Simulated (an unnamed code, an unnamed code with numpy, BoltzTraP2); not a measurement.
# Band extrema and thermoelectric coefficients of NaN3, part 5 of 5

How do electrons and holes move in NaN3? Find the band edges, their curvature and the transport coefficients against doping.

unnamed code; DFT PBEsol, scalar-relativistic, plane waves, PAW.

So far, gap on the ground-state mesh (eV): step 2 (a first look on a coarse mesh) 0.610; step 3 (rough relaxation) 0.532; step 4 (relaxing the structure) 0.537; step 5 (tight relaxation) 0.537; step 7 (curvature at the band edges) 0.537.

## 9. BoltzTraP2

BoltzTraP2 reads the same dense bands, as an independent check.

This step: DFT PBEsol, scalar-relativistic, plane waves, PAW; rigid bands, constant relaxation time (BoltzTraP2 26.3.1).

Command:

```
$ btp2 -vv -n 2 interpolate -m 8 -e -0.1 -E 0.1 boltztrap.boltztrap
$ btp2 -vv -n 2 integrate interpolation.bt2 250:800:250
```

Numbers of over 12 decimals in the logs are rounded to 6 here.

What it wrote:

```text
[... loader messages cut ...]
INFO    │ successfully loaded a VASP calculation
INFO    │ Fermi energy: 0.066207
INFO    │ Number of independent second-order linear response tensors: 4
INFO    │ Nvalence (before BANDANA) = 24.0
INFO    │ BANDANA output
INFO    │ 10 -0.028745 -0.013819 True
INFO    │ 11 -0.021013 -0.012120 True
INFO    │ 12 -0.00899902 0.010726 True
INFO    │ 13 0.098683 0.125257 True
INFO    │ 14 0.111994 0.134208 True
INFO    │ 32 0.027502 0.056341 True
INFO    │ 33 0.076077 0.109351 True
INFO    │ 34 0.090637 0.110749 True
INFO    │ 35 0.098749 0.130123 True
INFO    │ 36 0.115282 0.143722 True
INFO    │ Nvalence (after BANDANA chops off low and high lying bands) = 4.0
INFO    │ there are 282 irreducible k points in the input
INFO    │ 2256 irreducible k points have been requested
INFO    │ 4 unique rotations
INFO    │ 9024 total k points in the sphere
INFO    │ 2356 irreducible k points have been generated
INFO    │ the interpolation took 0.126 s
INFO    │ about to save the results to <dir>
INFO    │ saving the results took 0.0557 s
INFO    │ successfully loaded a BT2 calculation
INFO    │ Fermi energy: 0.066207
INFO    │ sucessfully loaded interpolation.bt2
INFO    │ rebuilding the bands took 0.214 s
INFO    │ computing the DOS took 0.0644 s
INFO    │ smoothing the DOS took 0.000456 s
INFO    │ Temperatures: [250. 500. 750.]
INFO    │ Fermi level from DFT: 0.066207
INFO    │ Refined Fermi level: 0.066167
INFO    │ Intrinsic chemical potential for each T: [0.06616716 0.06616716 0.06616716]
INFO    │ Chemical potentials: [-6.75842415e-03 -6.36316353e-03 -5.96790291e-03 -5.57264228e-03
INFO    │  ...
INFO    │ computing the FD moments took 0.0538 s
INFO    │ trace output file: interpolation.trace
INFO    │ conductivity/seebeck output file: interpolation.condtens
INFO    │ Hall coefficient output file: interpolation.halltens
INFO    │ JSON output file: interpolation.btj
```

Elapsed: 3 s, on 2 threads of Intel Xeon 6975P-C (Granite Rapids), shared host; peak memory 0.68 GiB.

Resolved: 1.6 or more steps of the interpolation mesh to the thermal or Fermi wavevector, and some 400 points in the thermal shell; interpolated between the rows of .condtens and .halltens to the stated doping. Transport, by row:

```csv
T (K),"doping (cm^-3, + holes)",mu - E_VBM (eV),S x (uV/K),S y (uV/K),S z (uV/K),sigma/tau x (1/(Ω m s)),sigma/tau y (1/(Ω m s)),sigma/tau z (1/(Ω m s)),kappa_e/tau x (W/(m K s)),kappa_e/tau y (W/(m K s)),kappa_e/tau z (W/(m K s)),"R_H xyz, B along z (cm³/C)",resolved by the mesh
250,-1.00e21,0.6043,-91.1,-87.6,-44.9,1.93e19,1.27e19,5.89e16,9.36e13,5.88e13,3.72e11,-0.00573,yes
250,-3.00e20,0.5519,-185.6,-183.2,-111.1,5.97e18,3.97e18,3.14e16,2.47e13,1.58e13,1.08e11,-0.0196,yes
250,-1.00e20,0.5212,-277.7,-276.2,-200.7,2.00e18,1.33e18,1.30e16,7.92e12,5.06e12,3.58e10,-0.0594,yes
250,-3.00e19,0.4929,-380.4,-379.3,-303.1,6.00e17,3.98e17,4.26e15,2.35e12,1.50e12,1.07e10,-0.199,yes
250,-1.00e19,0.4685,-474.7,-473.7,-397.4,2.00e17,1.33e17,1.46e15,7.79e11,4.98e11,3.57e9,-0.598,yes
250,-1.00e18,0.4186,-672.9,-671.9,-595.6,2.00e16,1.32e16,1.47e14,7.76e10,4.97e10,3.54e8,-5.98,yes
250,1.00e18,0.0853,551,555.4,581.6,1.89e16,8.69e15,1.76e16,8.60e10,3.75e10,8.90e10,6.4,yes
250,1.00e19,0.0346,354.5,358.8,384.3,1.87e17,8.63e16,1.77e17,8.60e11,3.74e11,8.97e11,0.642,yes
250,3.00e19,0.0084,264.1,267.7,292,5.50e17,2.55e17,5.31e17,2.57e12,1.12e12,2.73e12,0.214,yes
250,1.00e20,-0.0257,173.5,174.2,196.6,1.74e18,8.15e17,1.78e18,8.44e12,3.69e12,9.43e12,0.064,no
250,3.00e20,-0.0695,104.3,101,124.9,4.75e18,2.21e18,5.32e18,2.41e13,1.05e13,3.00e13,0.0208,no
250,1.00e21,-0.1448,46.3,42.3,75.7,1.24e19,5.16e18,1.70e19,6.43e13,2.80e13,9.73e13,0.00547,yes
500,-1.00e21,0.5902,-145.7,-134.9,-187.2,1.83e19,1.15e19,6.68e16,1.49e14,8.28e13,1.28e12,-0.00577,yes
500,-3.00e20,0.5163,-246.2,-237.8,-236.4,5.67e18,3.64e18,2.34e16,4.20e13,2.38e13,3.88e11,-0.0194,yes
500,-1.00e20,0.4629,-340.2,-332.5,-306.6,1.90e18,1.23e18,8.50e15,1.37e13,7.83e12,1.92e11,-0.0583,yes
500,-3.00e19,0.4089,-442.2,-435.9,-285.8,5.73e17,3.70e17,2.85e15,4.30e12,2.42e12,2.67e11,-0.194,yes
500,-1.00e19,0.3612,-527.9,-527.4,171.9,1.92e17,1.24e17,1.60e15,1.96e12,1.07e12,4.22e11,-0.575,yes
500,-1.00e18,0.2734,-516.2,-537.6,742.8,2.98e16,1.84e16,5.55e15,3.60e12,2.09e12,1.68e11,-3.08,yes
500,1.00e18,0.2113,212.7,180.4,655.1,2.58e16,1.29e16,2.29e16,4.72e12,2.90e12,2.53e11,0.745,yes
500,1.00e19,0.1234,436.4,435.4,487.2,1.50e17,6.80e16,1.74e17,1.94e12,1.01e12,1.69e12,0.637,yes
500,3.00e19,0.0749,351.8,351.7,394,4.42e17,2.00e17,5.18e17,3.57e12,1.61e12,5.05e12,0.218,yes
500,1.00e20,0.0182,252.7,252.4,293.8,1.43e18,6.45e17,1.72e18,1.08e13,4.76e12,1.68e13,0.0651,yes
500,3.00e20,-0.0417,166.5,166,208.3,3.99e18,1.77e18,5.11e18,3.04e13,1.36e13,4.99e13,0.0212,yes
500,1.00e21,-0.1296,80.4,85,126.7,1.07e19,4.52e18,1.64e19,8.43e13,3.89e13,1.55e14,0.00564,yes
750,-1.00e21,0.5648,-176.9,-162.4,-269.4,1.70e19,1.02e19,9.11e16,1.71e14,9.20e13,3.53e12,-0.00579,yes
750,-3.00e20,0.4675,-277.7,-266.3,-175.1,5.29e18,3.25e18,3.08e16,5.32e13,2.83e13,4.89e12,-0.0193,yes
750,-1.00e20,0.3916,-362.5,-356.6,306.5,1.80e18,1.11e18,2.32e16,2.47e13,1.30e13,5.99e12,-0.0567,yes
750,-3.00e19,0.3171,-416.9,-416.6,573.3,6.17e17,3.76e17,4.82e16,2.69e13,1.50e13,3.30e12,-0.158,yes
750,-1.00e19,0.2697,-356.5,-362.8,561.7,3.52e17,2.06e17,9.54e16,4.12e13,2.36e13,2.53e12,-0.233,yes
750,-1.00e18,0.2401,-228.3,-240.2,534.1,2.87e17,1.59e17,1.49e17,5.11e13,2.96e13,2.66e12,-0.203,no
750,1.00e18,0.2333,-187.1,-199.9,526.9,2.82e17,1.53e17,1.65e17,5.25e13,3.06e13,2.77e12,-0.18,no
750,1.00e19,0.2036,9.1,-4.3,493.6,2.91e17,1.47e17,2.60e17,5.37e13,3.17e13,3.59e12,-0.0254,yes
750,3.00e19,0.1558,237.3,232.9,436.3,4.36e17,2.01e17,5.36e17,3.99e13,2.37e13,6.55e12,0.106,yes
750,1.00e20,0.0799,275.2,279,342.6,1.18e18,5.24e17,1.64e18,2.32e13,1.28e13,1.93e13,0.0625,yes
750,3.00e20,1.00e-4,200.2,206.3,252.4,3.28e18,1.44e18,4.83e18,3.28e13,1.65e13,5.59e13,0.0218,yes
750,1.00e21,-0.107,105.4,116.9,157.3,9.11e18,3.90e18,1.54e19,8.47e13,4.27e13,1.73e14,0.00601,yes
```

## 10. Transport again, with the gap or the interpolation changed

Another number of star functions tests whether the interpolation has settled.

This step: DFT PBEsol, scalar-relativistic, plane waves, PAW (unnamed code with numpy post-processing).

This step gave:

```yaml
electron_density_of_states_mass_at_300_k: 5.34 m_e, all valleys; rough where light
```

Mean of the diagonal. Table of Seebeck coefficient by n-type doping:

```csv
n-type doping (cm^-3),300 K (μV/K),600 K (μV/K),900 K (μV/K)
1.0e17,-685,50.2,19
1.0e18,-662,-0.4,15.7
3.0e18,-569,-72.5,8.6
1.0e19,-466,-122,-13.4
3.0e19,-371,-200,-51.9
1.0e20,-268,-309,-70.3
3.0e20,-177,-263,-136
1.0e21,-91.3,-180,-203
```

Mean of the diagonal. The Seebeck coefficient by p-type doping:

| p-type doping (cm^-3) | 300 K (μV/K) | 600 K (μV/K) | 900 K (μV/K) |
| --- | --- | --- | --- |
| 1.0e17 | 783 | 62.7 | 19.7 |
| 1.0e18 | 590 | 122 | 23.1 |
| 3.0e18 | 495 | 248 | 30.8 |
| 1.0e19 | 392 | 405 | 59.5 |
| 3.0e19 | 300 | 379 | 142 |
| 1.0e20 | 204 | 287 | 258 |
| 3.0e20 | 127 | 199 | 228 |
| 1.0e21 | 64.3 | 110 | 139 |

The hot, lightly doped rows show conduction by both carriers. Its onset is set by the gap, which a semilocal level does not get right.

Settings: bands on 10×10×10 points, 3722 star functions (12 a point), sums on 70×70×63; no shift of the gap.

For p-type 1e18 cm⁻³ at 900 K the Seebeck coefficient goes from 23 to 23 µV/K.

## 11. What came out

| Property | Result |
| --- | --- |
| gap | 0.537 eV, indirect |
| valence-band maximum | Y |
| conduction-band minimum | V |
| electron masses (mₑ) | 1.26, 2.21, 64.3 |
| electron valleys | 2 |
| hole masses (mₑ) | 0.791, 2.75, 5.12 |
| Seebeck coefficient at 300 K, n-type 1e19 cm⁻³ (x, y, z) | -492, -488, -418 µV/K |
| Seebeck coefficient at 300 K, p-type 1e19 cm⁻³ (x, y, z) | 383, 383, 411 µV/K |

In words: NaN3 has an indirect gap of 0.54 eV at this level, from Y to V, with conductivity masses of 2.4 mₑ (from the curvature) for electrons and 1.6 mₑ for holes. The conduction valley is strongly anisotropic: its heaviest mass is 51 times its lightest. At 1e20 cm⁻³ and 300 K the power factor over τ is larger for electrons, by a factor of 1.6; equal relaxation times are assumed, which favours heavy bands. At low doping and high temperature, carriers excited across this gap cut the Seebeck coefficient and raise the Lorenz number. Between 1e17 and 1e18 cm⁻³ the Seebeck coefficient of holes falls by 194 µV/K, the (k/e) ln 10 = 198 µV/K a decade of a non-degenerate gas. At 300 K and 1e18 cm⁻³ the electrons give a Lorenz number of 1.49e-8 V²/K², against 1.86e-8 for one parabolic band: bands that are flat along one direction or narrow against kT pull it down (1.49e-8 in two dimensions). Semilocal functionals usually give gaps that are too small, and light masses that are too light along with them. The cell carries a net moment that comes from the starting order; the ground state may order otherwise, with other bands. Heavy hole masses rest on level differences of a few meV, which the changing plane-wave count disturbs at this cutoff; they can be off by a quarter. With a net moment the two band edges can belong to opposite spins, so this gap need not be an optical one.

[Launcher and loader lines and one remark on files are left out of these logs.]

[Logs are printed without paths, hosts, clocks, repeated set-up lines and the standing remarks that a program may print on its own settings, such as how far it seeks lower states.]

[Hosts, paths, dates, database ids (printed as entryN), source tags and the programs' standing remarks are cut or masked in the printed files.]
